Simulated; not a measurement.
# C (Fd-3m): Ga_C, q = +1, part 2 of 2

One charge state (+1) of a substitutional impurity in C (Fd-3m), run in a cell of 128 host atoms with 1 C taken out and 1 Ga put in.

Plane-wave PAW DFT, PBEsol; relaxation and single points of a defect supercell at fixed charge in a uniform background.

So far: Set-up; Geometry, PBEsol.

**3. Single point**

Level of this step: plane-wave PAW DFT, PBEsol; single point of a charged defect supercell on the structure relaxed with PBEsol; PAW set soft_1.

The relaxed structure is kept and the sampling changed to a 2×2×2 shifted mesh. This run also reports how far each state near the gap is spread, and the spin density at the nuclei.

The sampling is now a 2×2×2 shifted mesh.

File qp1_M2.point/input.yaml:

```yaml
crystal:
  checkpoint: "../qp1_M2.relax.run"
  host: checkpoint
total_charge: 1
basis:
  ecutwfc: 420
  xc_grid: 2
hamiltonian:
  xc: pbesol
  pseudopotentials: { kind: paw, paw: { folder: soft_1 }, xc_functional: pbe }
kpoints:
  mp_grid: { grid: [2, 2, 2], shift: [0.5, 0.5, 0.5] }
magnetization:
  spin_polarized: true
  initial_magnetization: 2
  spin_locking: { lock_magnetization: hard }
scf:
  occupations: { method: fermi_dirac, width: 0.01 }
  max_iter: 80
output:
  forces: true
  eigenvalues: true
  charged_corrections:
    epsilon: 5.87
    static_epsilon: 5.87
    defect_position: [0.5, 0.5, 0.5]
  eigenstates: { localisation: true }
  populations: true
  efg: {}
checkpoint:
  read: "../qp1_M2.relax.run"
  write: "../qp1_M2.point.run"
  compress: false
  write_wavefunctions: false
  write_every: 100000
```

The run is started by

```bash
$ dft run input.yaml --threads 4 --pin off --max-ram 7536MiB --backend cpu --events-out ev --progress --plain --runs-dir out
```

Numbers of over 12 decimals in the logs are rounded to 6 here.

The program printed:

```text
[...]
crystal.checkpoint: the structure is that of <dir>, a `relax` run, at its step 8: its result, under pbesol at a charge of 1 e; 128 atoms read, 0 with a starting moment; crystal.structure_sha256 for this input is
[...]
Crystal: 128 atoms, lattice volume = 718.100 Å³
Basis set: ecut = 420 eV, 14163 PW (Γ), exchange–correlation on 144×144×144 points (8 copies of the dense FFT grid, shifted against one another)
Bands: 389, of which v1, the nominal top of the filled ones, is band 260 counted from 1 (259 counted from 0)
Symmetry: 1 space group operations
[...]
k-points: 4 of 8 (time reversal used)
[...]
Starting moments: Σ|m| = 2 μB on 128 of 128 sites; this step starts from the density that it was given
[...]
SCF iter   9: F=-35075.283716 eV  HF=-35075.283716 eV  |F-HF|=6.11e-10  |Δ(HF+E_count)|=   6.13e-9  Δρ=3.11e-7 (↑2.73e-7 ↓3.11e-7)  dr2=1.21e-9  dr2_m=2.48e-10  M=2.000 μB ∫|m|=2.028 μB  ethr=1.37e-12  ⟨swp⟩=3.0  Hψ=6881  notcnv=0
SCF 1 converged in 9 iterations: F = -35075.283716 eV  dr2 = 1.21e-9
[...]
SCF converged after 9 iterations
Stability checked in part: among states of this total moment the steps that led to this state did not find it unstable. No probe was made; neither looks for a lower state of another moment (fixed_total_moment; see scf.lower_state_search)
Magnetization: 2.0000 μB (261.0000 up, 259.0000 down)
Absolute magnetization: 2.0290 μB (∫|ρ↑−ρ↓|, with the PAW one-centre terms)
[...]
Per-site moments (μB) at R_I (Å): [(0.000887442, 0.634222), (0.00225989, 0.634205), (0.000801609, 0.633729), [... 125 left out ...]
Free energy (F): -35075.283716 eV
[...]
Internal energy: -35075.283707 eV  (E = F + TS)
E sigma→0 (E₀):  -35075.283712 eV
Entropy (-TS):   -0.000009 eV (-0.000 meV/atom)
Fermi energy:    13.775375 (↑ 15.961106, ↓ 13.566854) eV
[...]
--- Forces (eV/Å), atoms counted from 1 ---
  atom   1  C      0.02058456     0.02105116     0.02125248
  atom   2  C     -0.01731546    -0.01801815    -0.01766077
  [... 51 atoms left out ...]
  atom  54  C      0.31467748     0.36283416     0.35926811
  atom  55  C     -0.01142173    -0.22171900    -0.12535625
  [... 5 atoms left out ...]
  atom  61  C     -0.00661471    -0.12670198    -0.22567025
  [... 16 atoms left out ...]
  atom  78  C      0.36643014     0.32434646     0.35871173
  atom  79  C     -0.22048045    -0.01279351    -0.12389739
  [... 4 atoms left out ...]
  atom  84  C      0.36609867     0.36266870     0.30084842
  atom  85  Ga    -0.61575929    -0.61526607    -0.58321699
  atom  86  C      0.73921985     0.75133558     0.72683136
  [... 4 atoms left out ...]
  atom  91  C     -0.22348602    -0.12782732    -0.00706954
  [... 23 atoms left out ...]
  atom 115  C     -0.12800577    -0.22155985    -0.00891445
  [... 13 atoms left out ...]
  max |Σ_I F_I| component: 3.06e-6 eV/Å
--- PAW observables at the nuclei: V_zz in 10²¹ V/m², potentials from the cell's mean, atoms counted from 1 ---
  [... 106 lines on atoms farther from the defect left out ...]
  atom  54  C  V_zz =    -1.741024   η = 0.1369   by run symmetry: allowed
            electrostatic potential = -420.332273 V   contact ρ = 860.164476 e/Å³   contact ρ_s (e/Å³): all electrons +0.052575, valence +0.231704
  atom  55  C  V_zz =    +0.165245   η = 0.2639   by run symmetry: allowed
[...]
atom  61  C  V_zz =    +0.166909   η = 0.2560   by run symmetry: allowed
[...]
atom  78  C  V_zz =    -1.745606   η = 0.1387   by run symmetry: allowed
[...]
atom  79  C  V_zz =    +0.164089   η = 0.2655   by run symmetry: allowed
[...]
atom  84  C  V_zz =    -1.725410   η = 0.1353   by run symmetry: allowed
[...]
atom  85  Ga V_zz =    -5.962774   η = 0.0292   by run symmetry: allowed
[...]
atom  86  C  V_zz =    -2.227012   η = 0.0043   by run symmetry: allowed
[...]
atom  91  C  V_zz =    +0.167235   η = 0.2568   by run symmetry: allowed
[...]
atom 115  C  V_zz =    +0.167499   η = 0.2648   by run symmetry: allowed
[...]
--- Charged-cell corrections in eV (Makov–Payne, q = +1.000 e, ε = 5.870) ---
[...]
E_corr1          = +0.395605  (monopole, q²α_M/2εL)
[...]
--- Band table (eV; the first three rows and the last of 8) ---
[...]
[... further k-points left out ...]
--- Löwdin populations: 128 sites ---
  site symbol       q [e]    m [muB]
     0      C      3.9818     0.0011
     1      C      3.9807     0.0037
  [... 51 atoms left out ...]
    53      C      4.1779     0.2132
    54      C      3.9698     0.0179
  [... 5 atoms left out ...]
    60      C      3.9698     0.0178
  [... 16 atoms left out ...]
    77      C      4.1781     0.2127
    78      C      3.9698     0.0179
  [... 4 atoms left out ...]
    83      C      4.1772     0.2147
    84     Ga     12.2265     0.1495
    85      C      4.2074     0.1521
  [... 4 atoms left out ...]
    90      C      3.9698     0.0178
  [... 23 atoms left out ...]
   114      C      3.9698     0.0178
  [... 13 atoms left out ...]
  spilling = 0.003201 (of n_electrons = 520.000000)
```

Run time: 5.1 min. Hardware: 4 threads of Arm Neoverse V1, shared host; peak memory 5.6 GiB; 19 min of CPU time.

Reading the cycles: dr2 is the Hartree energy of the density residual (eV), the measure of convergence; HF is the Harris–Foulkes estimate of the energy, which meets the free energy F at convergence.

Under PBEsol at a 2×2×2 shifted mesh the largest force component on this structure is 0.75 eV/Å, so it isn't at rest in these settings.

States next to the filling edge at the first k-point, on the run's own zero (eigenstates.tsv). The participation number counts the atoms that a state is spread over, of 128; bands count from 0.

```csv
spin,band,energy (eV),occupation,participation,largest share on,share
down,253,12.351,1.00,108.0,C28,0.02
down,254,12.352,1.00,107.9,C16,0.02
down,255,12.695,1.00,88.3,C86,0.05
down,256,13.126,1.00,77.2,C78,0.06
down,257,13.127,1.00,77.4,C84,0.06
down,258,13.481,1.00,16.1,C86,0.20
down,259,14.115,0.00,19.6,C78,0.14
down,260,14.117,0.00,19.5,C84,0.17
down,261,18.217,0.00,115.9,C77,0.01
down,262,18.218,0.00,115.9,C83,0.02
down,263,18.263,0.00,118.8,C43,0.02
up,255,12.635,1.00,73.3,C86,0.07
up,256,13.024,1.00,59.0,C78,0.07
up,257,13.024,1.00,59.1,C84,0.09
up,258,13.284,1.00,22.8,C86,0.16
up,259,13.886,1.00,30.3,C78,0.11
up,260,13.887,1.00,30.2,C84,0.13
up,261,18.199,0.00,115.8,C77,0.02
up,262,18.200,0.00,115.8,C83,0.02
up,263,18.241,0.00,119.1,C128,0.02
up,264,18.273,0.00,119.5,C88,0.01
up,265,18.273,0.00,119.5,C94,0.01
```

Under PBEsol at the first k-point of a 2×2×2 shifted mesh, the highest filled state is spin up, spread over 30 of 128 atoms, and the lowest empty one, 0.23 eV above it, is spin down, spread over 20 of 128 atoms.

Valence electrons by atom (Löwdin), nearest atoms first, with the excess over far atoms of the same element, which can also hold differences between inequivalent host sites (the log counts sites from 0):

```csv
atom,distance from the centre (Å),electrons,excess
Ga85,0.03,12.226,-
C86,1.79,4.207,0.227
C54,1.80,4.178,0.197
C84,1.80,4.177,0.196
C78,1.80,4.178,0.197
C61,2.54,3.970,-0.011
C91,2.54,3.970,-0.011
C55,2.55,3.970,-0.011
```

The largest moments in the atoms' spheres: C84 0.10, C54 0.10, C78 0.10, C86 0.07, Ga85 0.06, C90 0.02 μB.

Contact couplings A = (2/3) μ0 ge μB gN μN ρs / (2S h), for each element's most abundant magnetic isotope:

```csv
atom,isotope,distance from the centre (Å),contact spin density (e/Å³),A (MHz)
Ga85,69Ga,0.03,-0.748,-59.6
C84,13C,1.80,0.0535,4.5
C54,13C,1.80,0.0526,4.4
C78,13C,1.80,0.0524,4.4
C82,13C,3.91,0.0446,3.7
C22,13C,3.91,0.0440,3.7
C70,13C,3.91,0.0437,3.6
C90,13C,3.90,0.0415,3.5
C114,13C,3.90,0.0415,3.5
C30,13C,3.90,0.0411,3.4
```

From the caveats of place-levels on the PBEsol run of this state at a 2×2×2 shifted mesh, each cut to its opening words:

- charge +1 (2 μB): it parts from the run at its places by a charge that spreads by about 1.5 Å along one vector (1.4 Å or more is wide), by its potential at epsilon 5.87, taken [...]
- charge +1 (2 μB): its moments are held at its close (magnetization.spin_locking), by a field of 0.112 eV a Bohr magneton, and its energy and levels are of the state that this [...]

**4. Results**

| Quantity | Value |
| --- | --- |
| charge | +1 |
| total moment | 2.00 μB, locked in the input |
| energy over the lowest state of this charge, uncorrected | 0.03 eV |
| energy gained in the first finished relaxation of this state as set up | 15.69 eV, from the randomly displaced start |
| largest displacement from the ideal sites | 0.26 Å |
| neighbours of Ga85 | C 1.76, C 1.81, C 1.81, C 1.81, C 2.55, C 2.55, C 2.55, C 2.55, C 2.55, C 2.55, C 2.55, C 2.55, C 2.55, C 2.58 Å |
| move of Ga85 off its site | 0.03 Å |
| highest filled state at the first k-point | spin up, spread over 30 of 128 atoms |
| lowest empty state at the first k-point | 0.23 eV above it, spin down, spread over 20 of 128 atoms |

At charge +1 the cell relaxes by 15.69 eV from its start (a figure that depends in part on that start) in its first finished relaxation; after the last one (PBEsol) atoms stand up to 0.26 Å from the ideal sites; at the first k-point the highest filled state is spread over 30 of 128 atoms and the lowest empty one lies 0.23 eV above it. place-levels (PBEsol) holds charge +1 at 0 μB (lowest) and 2 μB (0.05 eV over the lowest), and puts (+1/0) at -0.04 eV (with band filling) above the valence top, with a gap of 4.02 eV. Another run of this charge, with another spin or start, lies 0.03 eV lower under PBEsol at a 2×2×2 shifted mesh, a margin that sampling or further relaxation can turn. The energy fell by 15.695 eV from the randomly displaced start; against the sites as typed, C54 ends farthest off, by 0.26 Å, once the mean shift is taken out. Under PBEsol the spin or a carrier reads as spread out; as far as it is, those hyperfine couplings shrink as the cell grows and aren't those of a centre alone. Limits: PBEsol makes the gap too small and tends to spread out bound carriers; force components of up to 0.75 eV/Å remain in a run at the final settings.

[Logs are printed without paths, hosts, clocks, repeated set-up lines and the standing remarks that a program may print on its own settings, such as how far it seeks lower states.]

[Hosts, paths, dates, database ids (printed as entryN), source tags and the programs' standing remarks are cut or masked in the printed files.]

[A defect's name tells the site on which it was built; relaxed atoms can leave that site.]

[For some hosts the program warned that the k-mesh of the response run may be too coarse for force constants and the static dielectric constant; such warnings are not shown here.]
